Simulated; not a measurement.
# Tl_Mg in MgF2 (P4_2/mnm), charge −1

Wanted: the geometry of Tl_Mg at charge −1 in MgF2 (P4_2/mnm), and the states that it brings. We take a cell of 72 host atoms with 1 Mg taken out and 1 Tl put in.

Calculated with an electronic-structure code; plane-wave PAW DFT, PBEsol; relaxation and single points of a defect supercell at fixed charge in a uniform background.

### 1. Set-up

The cell holds 72 atoms: 23 Mg, 48 F and 1 Tl. Cell: a = 9.279 Å, b = 9.279 Å, c = 9.191 Å, α = 90.0°, β = 90.0°, γ = 90.0°. It derives from MgF2 (space group P4_2/mnm). Nearest the centre at fractional (0.500, 0.500, 0.667): Tl68 at 0.00 Å, F15 at 1.99 Å, F71 at 1.99 Å, F28 at 2.00 Å, F54 at 2.00 Å, F34 at 2.00 Å, F48 at 2.00 Å, Mg62 at 3.06 Å. The cell carries charge −1.

Coordinates:

```xyz
72
Lattice="9.2787 0.0000 0.0000 0.0000 9.2787 0.0000 0.0000 0.0000 9.1909" Properties=species:S:1:pos:R:3 pbc="T T T"
Mg    2.3197    2.3197    1.5318
Mg    0.0000    0.0000    0.0000
F     3.2315    3.2315    0.0000
F     3.7276    0.9118    1.5318
F     1.4079    1.4079    0.0000
F     0.9118    3.7276    1.5318
Mg    2.3197    2.3197    4.5955
Mg    0.0000    0.0000    3.0636
F     3.2315    3.2315    3.0636
F     3.7276    0.9118    4.5955
F     1.4079    1.4079    3.0636
F     0.9118    3.7276    4.5955
Mg    2.3197    2.3197    7.6591
Mg    0.0000    0.0000    6.1273
F     3.2315    3.2315    6.1273
F     3.7276    0.9118    7.6591
F     1.4079    1.4079    6.1273
F     0.9118    3.7276    7.6591
Mg    2.3197    6.9591    1.5318
Mg    0.0000    4.6394    0.0000
F     3.2315    7.8709    0.0000
F     3.7276    5.5512    1.5318
F     1.4079    6.0472    0.0000
F     0.9118    8.3669    1.5318
Mg    2.3197    6.9591    4.5955
Mg    0.0000    4.6394    3.0636
F     3.2315    7.8709    3.0636
F     3.7276    5.5512    4.5955
F     1.4079    6.0472    3.0636
F     0.9118    8.3669    4.5955
Mg    2.3197    6.9591    7.6591
Mg    0.0000    4.6394    6.1273
F     3.2315    7.8709    6.1273
F     3.7276    5.5512    7.6591
F     1.4079    6.0472    6.1273
F     0.9118    8.3669    7.6591
Mg    6.9591    2.3197    1.5318
Mg    4.6394    0.0000    0.0000
F     7.8709    3.2315    0.0000
F     8.3669    0.9118    1.5318
F     6.0472    1.4079    0.0000
F     5.5512    3.7276    1.5318
Mg    6.9591    2.3197    4.5955
Mg    4.6394    0.0000    3.0636
F     7.8709    3.2315    3.0636
F     8.3669    0.9118    4.5955
F     6.0472    1.4079    3.0636
F     5.5512    3.7276    4.5955
Mg    6.9591    2.3197    7.6591
Mg    4.6394    0.0000    6.1273
F     7.8709    3.2315    6.1273
F     8.3669    0.9118    7.6591
F     6.0472    1.4079    6.1273
F     5.5512    3.7276    7.6591
Mg    6.9591    6.9591    1.5318
Mg    4.6394    4.6394    0.0000
F     7.8709    7.8709    0.0000
F     8.3669    5.5512    1.5318
F     6.0472    6.0472    0.0000
F     5.5512    8.3669    1.5318
Mg    6.9591    6.9591    4.5955
Mg    4.6394    4.6394    3.0636
F     7.8709    7.8709    3.0636
F     8.3669    5.5512    4.5955
F     6.0472    6.0472    3.0636
F     5.5512    8.3669    4.5955
Mg    6.9591    6.9591    7.6591
Tl    4.6394    4.6394    6.1273
F     7.8709    7.8709    6.1273
F     8.3669    5.5512    7.6591
F     6.0472    6.0472    6.1273
F     5.5512    8.3669    7.6591
```

Screening for the image-charge correction: ε∞ = (2.03, 2.03, 2.06), ε0 = (5.73, 5.73, 4.84), from a response run on this crystal (DFPT, PBEsol) at that run's own cell.

The cell's shortest repeat is 9.2 Å.

### 2. Relaxation, PBEsol

Random displacements of about 0.05 Å break the site symmetry at the start, so that the relaxation can reach a distorted minimum if there is one. Forces are taken at one point at (¼, ¼, ¼). The cell holds 1 electron more than the neutral one, with a uniform background that keeps it neutral on the whole.

qm1.relax/input.yaml

```yaml
crystal:
  lattice:
    - [4.63936861, 0.0, 0.0]
    - [0.0, 4.63936861, 0.0]
    - [0.0, 0.0, 3.06364118]
  atoms:
    - { symbol: Mg, position: [0.5, 0.5, 0.5] }
    - { symbol: Mg, position: [0.0, 0.0, 0.0] }
    - { symbol: F, position: [0.69653738, 0.69653738, 0.0] }
    - { symbol: F, position: [0.80346262, 0.19653738, 0.5] }
    - { symbol: F, position: [0.30346262, 0.30346262, 0.0] }
    - { symbol: F, position: [0.19653738, 0.80346262, 0.5] }
  supercell: [2, 2, 3]
  defects: [{ substitution: { at: 67, symbol: Tl } }]
total_charge: -1
basis:
  ecutwfc: 420
  xc_grid: 2
hamiltonian:
  xc: pbesol
  pseudopotentials: { kind: paw, paw: { folder: soft_1 }, xc_functional: pbe }
kpoints:
  mp_grid: { grid: [1, 1, 1], shift: [0.25, 0.25, 0.25] }
scf:
  occupations: { method: fixed }
  max_iter: 100
output:
  forces: true
  charged_corrections: { epsilon: [2.03, 2.03, 2.06], static_epsilon: [5.73, 5.73, 4.84] }
relax:
  f_tol: 0.02
  max_steps: 80
  random_displacement: { amplitude: 0.05, seed: 6949 }
checkpoint:
  write: "../qm1.relax.run"
  compress: false
  write_wavefunctions: true
  write_every: 100000
```

Run with:

```bash
$ dft run input.yaml --threads 4 --pin off --max-ram 15073MiB --backend cpu --events-out ev --progress --plain --runs-dir out
```

Numbers of over 12 decimals in the logs are rounded to 6 here.

Log:

```text
[... repeated set-up lines and file paths are left out, and long positions are rounded to six places ...]
Engine: dft, aarch64-unknown-linux-gnu
Pseudopotentials: kind: paw
Pseudopotential: Mg, paw, valence charge 10, recommended cutoff 420 eV (normal), soft_1/Mg.paw
Pseudopotential: F, paw, valence charge 7, recommended cutoff 420 eV (normal), soft_1/F.paw
Pseudopotential: Tl, paw, valence charge 13, recommended cutoff 420 eV (normal), soft_1/Tl.paw
Functional definition: PBEsol
  exchange = pbesol_x
  correlation = pbesol_c
Crystal: 72 atoms, lattice volume = 791.292 Å³
Basis set: ecut = 420 eV, 15483 PW (Γ), exchange–correlation on 128×128×128 points (8 copies of the dense FFT grid, shifted against one another)
Bands: 362, of which v1, the nominal top of the filled ones, is band 290 counted from 1 (289 counted from 0)
Symmetry: 1 space group operations
k-points: 1
Non-local potential: Mg, projectors of the file, l = 0: 3, l = 1: 2, l = 2: 1
Non-local potential: F, projectors of the file, l = 0: 2, l = 1: 2, l = 2: 1
Non-local potential: Tl, projectors of the file, l = 0: 2, l = 1: 2, l = 2: 2, l = 3: 1
PAW form: soft (Blöchl's): semilocal exchange-correlation on the pseudo side does not see the compensation charge
PAW frozen core: Mg, regenerated for the run's functional, and the local potential with it (the file was generated under x = pbe(κ = 0.804, μ = 0.219515), c = pbe(β = 0.066725))
PAW frozen core: F, regenerated for the run's functional, and the local potential with it (the file was generated under x = pbe(κ = 0.804, μ = 0.219515), c = pbe(β = 0.066725))
PAW frozen core: Tl, regenerated for the run's functional, and the local potential with it (the file was generated under x = pbe(κ = 0.804, μ = 0.219515), c = pbe(β = 0.066725))
PAW one-centre angular grid: Mg, 110 points (default); XC on 64 Gauss nodes
PAW one-centre angular grid: F, 110 points (default); XC on 64 Gauss nodes
PAW one-centre angular grid: Tl, 590 points (default); XC on 64 Gauss nodes
Initial density: superposition of atomic densities (chi_scale 0.1, normalization cell, long waves kept (reshape's long-wave potential 0.28 eV rms))
Initial wavefunctions: pseudopotential atomic-orbital guess
Functional: x = pbesol(κ = 0.804, μ = 0.123457), c = pbesol(β = 0.046)
SCF iter   1: F=—  HF=-93823.000163 eV  |F-HF|=—  |Δ(HF+E_count)|=         —  Δρ=1.18e-1  dr2=8.08e1  ethr=3.10e-3  ⟨swp⟩=5.0  Hψ=1075  notcnv=0  defer=69
preconditioner: auto → Resta (q_TF=auto, 2.591 Å⁻¹)  ε∞=3.0  [insulator: Δε(μ)=1.841 eV  Ē_g=18.237 eV  n_scr=250 (ndim 8)  ℏωp=26.1 eV  f_vac=0.003  ε∞_Penn≈3.0]
SCF iter   2: F=—  HF=-93798.427751 eV  |F-HF|=—  |Δ(HF+E_count)|=    2.46e1  Δρ=4.60e-2  dr2=1.45e1  ethr=3.10e-3  ⟨swp⟩=3.0  Hψ=661  notcnv=0  defer=69
SCF iter   3: F=—  HF=-93795.559884 eV  |F-HF|=—  |Δ(HF+E_count)|=    2.87e0  Δρ=1.83e-2  dr2=2.94e0  ethr=2.49e-3  ⟨swp⟩=2.0  Hψ=538  notcnv=0  defer=68
SCF iter   4: F=—  HF=-93794.857907 eV  |F-HF|=—  |Δ(HF+E_count)|=   7.02e-1  Δρ=4.61e-3  dr2=1.79e-1  ethr=5.07e-4  ⟨swp⟩=2.0  Hψ=529  notcnv=0  defer=68
SCF iter   5: F=—  HF=-93794.854121 eV  |F-HF|=—  |Δ(HF+E_count)|=   3.79e-3  Δρ=2.28e-3  dr2=2.90e-2  ethr=3.09e-5  ⟨swp⟩=3.0  Hψ=495  notcnv=0  defer=70
SCF iter   6: F=—  HF=-93794.858054 eV  |F-HF|=—  |Δ(HF+E_count)|=   3.93e-3  Δρ=1.15e-3  dr2=8.62e-3  ethr=5.01e-6  ⟨swp⟩=3.0  Hψ=496  notcnv=0  defer=70
SCF iter   7: F=—  HF=-93794.860953 eV  |F-HF|=—  |Δ(HF+E_count)|=   2.90e-3  Δρ=2.45e-4  dr2=6.59e-4  ethr=1.49e-6  ⟨swp⟩=2.0  Hψ=562  notcnv=0  defer=70
SCF iter   8: F=—  HF=-93794.861298 eV  |F-HF|=—  |Δ(HF+E_count)|=   3.46e-4  Δρ=8.13e-5  dr2=4.41e-5  ethr=1.14e-7  ⟨swp⟩=2.0  Hψ=537  notcnv=0  defer=70
SCF iter   9: F=—  HF=-93794.861368 eV  |F-HF|=—  |Δ(HF+E_count)|=   6.96e-5  Δρ=5.47e-5  dr2=1.36e-5  ethr=1.72e-9  ⟨swp⟩=4.0  Hψ=1144  notcnv=0
SCF iter  10: F=-93794.861368 eV  HF=-93794.861367 eV  |F-HF|=6.48e-7  |Δ(HF+E_count)|=   9.46e-7  Δρ=1.20e-5  dr2=9.46e-7  ethr=1.72e-9  ⟨swp⟩=4.0  Hψ=1007  notcnv=0
SCF 1 converged in 10 iterations: F = -93794.861368 eV  dr2 = 9.46e-7
  greatest PAW one-centre occupation: 1.000 electrons in one spin orbital (limit 2), on the Mg atom at site 24 (counted from 0), in its partial waves of l = 0
relax step   1: F+E_penalty+E_count = -93794.86136760 eV  Δ(F+E_penalty+E_count) = +0.000e0 eV  max|allowed force component| = 5.745e0 eV/Å  Δτ_max = 0.0000 Å  (10 SCF iters, dr2 threshold 1.00e-5 eV, accepted)
[... the SCF cycles and remarks between the steps are left out from here to the last step ...]
relax step   2: F+E_penalty+E_count = -93800.00655989 eV  Δ(F+E_penalty+E_count) = -5.145e0 eV  max|allowed force component| = 3.147e0 eV/Å  Δτ_max = 0.1974 Å  (6 SCF iters, dr2 threshold 1.00e-4 eV, accepted)
relax step   3: F+E_penalty+E_count = -93802.78696856 eV  Δ(F+E_penalty+E_count) = -2.780e0 eV  max|allowed force component| = 1.038e0 eV/Å  Δτ_max = 0.1967 Å  (5 SCF iters, dr2 threshold 1.00e-4 eV, accepted)
relax step   4: F+E_penalty+E_count = -93803.25946681 eV  Δ(F+E_penalty+E_count) = -4.725e-1 eV  max|allowed force component| = 2.830e-1 eV/Å  Δτ_max = 0.2000 Å  (6 SCF iters, dr2 threshold 1.00e-4 eV, accepted)
relax step   5: F+E_penalty+E_count = -93803.33972711 eV  Δ(F+E_penalty+E_count) = -8.026e-2 eV  max|allowed force component| = 2.218e-1 eV/Å  Δτ_max = 0.2000 Å  (7 SCF iters, dr2 threshold 5.95e-6 eV, accepted)
relax step   6: F+E_penalty+E_count = -93803.37987219 eV  Δ(F+E_penalty+E_count) = -4.015e-2 eV  max|allowed force component| = 2.645e-2 eV/Å  Δτ_max = 0.1084 Å  (7 SCF iters, dr2 threshold 3.66e-6 eV, accepted)
SCF iter   1: F=—  HF=-93803.381329 eV  |F-HF|=—  |Δ(HF+E_count)|=         —  Δρ=9.66e-4  dr2=8.35e-3  ethr=1.52e-5  ⟨swp⟩=5.0  Hψ=649  notcnv=0  defer=70
SCF iter   2: F=—  HF=-93803.379201 eV  |F-HF|=—  |Δ(HF+E_count)|=   2.13e-3  Δρ=3.94e-4  dr2=7.75e-4  ethr=1.44e-6  ⟨swp⟩=2.0  Hψ=539  notcnv=0  defer=70
SCF iter   3: F=—  HF=-93803.379060 eV  |F-HF|=—  |Δ(HF+E_count)|=   1.41e-4  Δρ=1.25e-4  dr2=5.68e-5  ethr=1.34e-7  ⟨swp⟩=2.0  Hψ=525  notcnv=0  defer=67
SCF iter   4: F=—  HF=-93803.380898 eV  |F-HF|=—  |Δ(HF+E_count)|=   1.84e-3  Δρ=5.16e-5  dr2=1.18e-5  ethr=9.80e-9  ⟨swp⟩=3.0  Hψ=548  notcnv=0  defer=65
SCF iter   5: F=—  HF=-93803.380897 eV  |F-HF|=—  |Δ(HF+E_count)|=   1.10e-6  Δρ=8.56e-6  dr2=4.69e-7  ethr=2.04e-9  ⟨swp⟩=2.0  Hψ=525  notcnv=0  defer=65
SCF iter   6: F=-93803.380897 eV  HF=-93803.380897 eV  |F-HF|=4.75e-8  |Δ(HF+E_count)|=   1.79e-7  Δρ=3.99e-6  dr2=7.53e-8  ethr=1.72e-11  ⟨swp⟩=4.0  Hψ=1132  notcnv=0
SCF 7 converged in 6 iterations: F = -93803.380897 eV  dr2 = 7.53e-8
relax step   7: F+E_penalty+E_count = -93803.38089694 eV  Δ(F+E_penalty+E_count) = -1.025e-3 eV  max|allowed force component| = 5.052e-3 eV/Å  Δτ_max = 0.0143 Å  (6 SCF iters, accepted)
NSCF: frozen V_eff on 1 k-points
the band table was solved once a step of the walk had ended and its energy, with any forces and stress, was formed, with the checks that follow a solve (1484 applications of the Hamiltonian). They found nothing against the state; [...]
SCF converged after 6 iterations
Free energy (F): -93803.380897 eV
Harris-Foulkes:  -93803.380897 eV  (|F-HF|=4.75e-8)
Internal energy: -93803.380897 eV  (E = F + TS)
E sigma→0 (E₀):  -93803.380897 eV
Fermi energy:    5.692085 eV
--- Per-component energies (eV) ---
  E_band       = -9422.681725
  E_kinetic    = 11470.529264
  E_local      = -65578.915929  (includes V_loc(G=0)·N_el)
  E_nonlocal   = 9016.249862
  E_hartree    = 23022.567551
  E_xc         = -4480.512967
  E_vxc        = -5672.367024  (∫ρ·V_xc dr)
  E_paw        = -26220.338273  (= ΣΔE_a)
  E_vpaw       = -4703.356513  (= ΣTr[D̂ρ^β])
  E_aug_tail   = 0.029118  (compensation charges beyond the density's cutoff)
  E_ewald      = -41036.418938
  E_core_change = 3.429414  (= ΣΔE_core)
  E_smearing   = -0.000000  (= −TS)
  E_closure    = 0.000000  (closes the sum)
  E_deformation_potential = -13.104075  (in the stress; not in F)
  Σ components = -93803.380897   (vs F -93803.380897, Δ=0.00e0)
--- Forces (eV/Å), atoms counted from 1 ---
  atom   1  Mg    -0.00147839    -0.00075425     0.00003769
  atom   2  Mg    -0.00012130    -0.00004455    -0.00030500
  [... 12 atoms left out ...]
  atom  15  F      0.00192850     0.00088674     0.00009362
  [... 12 atoms left out ...]
  atom  28  F     -0.00047050    -0.00040787    -0.00236903
  [... 5 atoms left out ...]
  atom  34  F      0.00001525    -0.00067045     0.00164687
  atom  35  F      0.00071411     0.00025223     0.00000435
  [... 12 atoms left out ...]
  atom  48  F     -0.00152743     0.00149705    -0.00015689
  [... 5 atoms left out ...]
  atom  54  F     -0.00166718     0.00174317    -0.00014410
  [... 1 atom left out ...]
  atom  56  Mg     0.00150631    -0.00127496    -0.00042449
  [... 5 atoms left out ...]
  atom  62  Mg     0.00159005    -0.00127098     0.00026573
  [... 5 atoms left out ...]
  atom  68  Tl    -0.00245687     0.00248252    -0.00007711
  [... 2 atoms left out ...]
  atom  71  F     -0.00124845    -0.00130108     0.00000995
  [... 1 atom left out ...]
  max |Σ_I F_I| component: 1.07e-4 eV/Å
--- Charged-cell corrections in eV (Makov–Payne, q = -1.000 e, ε = [5.730, 5.730, 4.840]) ---
  F (periodic)     = -93803.380897  (uncorrected; the corrections below are reported, never added to it)
  E_corr1          = +0.406973  (monopole, q²α_M/2ε̄L, of the cell on which ε is isotropic)
  F Makov-Payne    = -93802.973924  (F + E_corr1; no measured alignment; for a localised charge, not one spread in a band: unchecked)
  no potential alignment in this run, which stands beside a crystal: run the host's input off dft write-host-input, and read the two finished runs by dft place-levels (neither reads a slab, a wire or a sheet, whose cell leaves a vacuum)
--- Band table (eV) ---
  k-point 0: bands = ["-68.1872", "-68.1869", "-68.0915", "-68.0902", [... 354 left out ...] "18.1078", "18.1570", "18.1808", "18.2152"]
--- Relaxed structure (7 steps of the walk, 7 accepted, 0 SCFs on fresh bases) ---
  F+E_penalty+E_count = -93803.38089694 eV   max|allowed force component| = 5.052e-3 eV/Å
  atoms:
    - { symbol: Mg, position: [0.253031, 0.248296, 0.166809] }
    - { symbol: Mg, position: [-0.001948, 0.000838, 0.002243] }
    [... 12 atoms left out ...]
    - { symbol: F, position: [0.347518, 0.304878, 0.666794] }
    [... 12 atoms left out ...]
    - { symbol: F, position: [0.377440, 0.620365, 0.437086] }
    [... 5 atoms left out ...]
    - { symbol: F, position: [0.377236, 0.620220, 0.896607] }
    - { symbol: F, position: [0.150436, 0.655130, 0.666790] }
    [... 12 atoms left out ...]
    - { symbol: F, position: [0.607270, 0.391259, 0.471859] }
    [... 5 atoms left out ...]
    - { symbol: F, position: [0.607231, 0.391192, 0.861802] }
    [... 1 atom left out ...]
    - { symbol: Mg, position: [0.501548, 0.497141, 0.005070] }
    [... 5 atoms left out ...]
    - { symbol: Mg, position: [0.501573, 0.497159, 0.328570] }
    [... 5 atoms left out ...]
    - { symbol: Tl, position: [0.467429, 0.532449, 0.666848] }
    [... 2 atoms left out ...]
    - { symbol: F, position: [0.695438, 0.650956, 0.666792] }
    [... 1 atom left out ...]
```

Wall time 1.7 min (4 threads of Arm Neoverse V1, shared host); peak memory 1.8 GiB.

Relaxation path:

| step | energy less that of the first step (eV) | largest force component (eV/Å) |
| --- | --- | --- |
| 1 | 0.0000 | 5.7453 |
| 2 | -5.1452 | 3.1471 |
| 3 | -7.9256 | 1.0384 |
| 4 | -8.3981 | 0.2830 |
| 5 | -8.4784 | 0.2218 |
| 6 | -8.5185 | 0.0265 |
| 7 | -8.5195 | 0.0051 |

The atoms that moved most (Å, from the sites as typed, ahead of the random displacement, the mean shift of all atoms taken out):

| atom | dx | dy | dz | length |
| --- | --- | --- | --- | --- |
| F34 | -0.219 | 0.207 | 0.580 | 0.654 |
| F28 | -0.217 | 0.208 | -0.579 | 0.653 |
| Tl68 | -0.294 | 0.304 | 0.000 | 0.423 |
| F71 | 0.413 | -0.004 | 0.000 | 0.413 |
| F15 | 0.001 | -0.400 | 0.000 | 0.400 |
| F54 | 0.091 | -0.095 | 0.260 | 0.292 |
| F48 | 0.091 | -0.094 | -0.260 | 0.291 |
| F23 | -0.162 | 0.121 | 0.061 | 0.211 |

The largest force component ends at 0.0051 eV/Å, within the tolerance of 0.02 eV/Å. The energy fell by 8.52 eV, counted from the randomly displaced start.

Neighbours of Tl68 at the end:

| atom | distance (Å) |
| --- | --- |
| F71 | 2.384 |
| F15 | 2.387 |
| F28 | 2.413 |
| F34 | 2.413 |
| F54 | 2.571 |
| F48 | 2.571 |
| Mg56 | 3.142 |
| Mg62 | 3.142 |
| F33 | 3.148 |
| F35 | 3.154 |

(Continued in part 2 of 2.)

[Logs are printed without paths, hosts, clocks, repeated set-up lines and the standing remarks that a program may print on its own settings, such as how far it seeks lower states.]

[Hosts, paths, dates, database ids (printed as entryN), source tags and the programs' standing remarks are cut or masked in the printed files.]

[A defect's name tells the site on which it was built; relaxed atoms can leave that site.]

[For some hosts the program warned that the k-mesh of the response run may be too coarse for force constants and the static dielectric constant; such warnings are not shown here.]
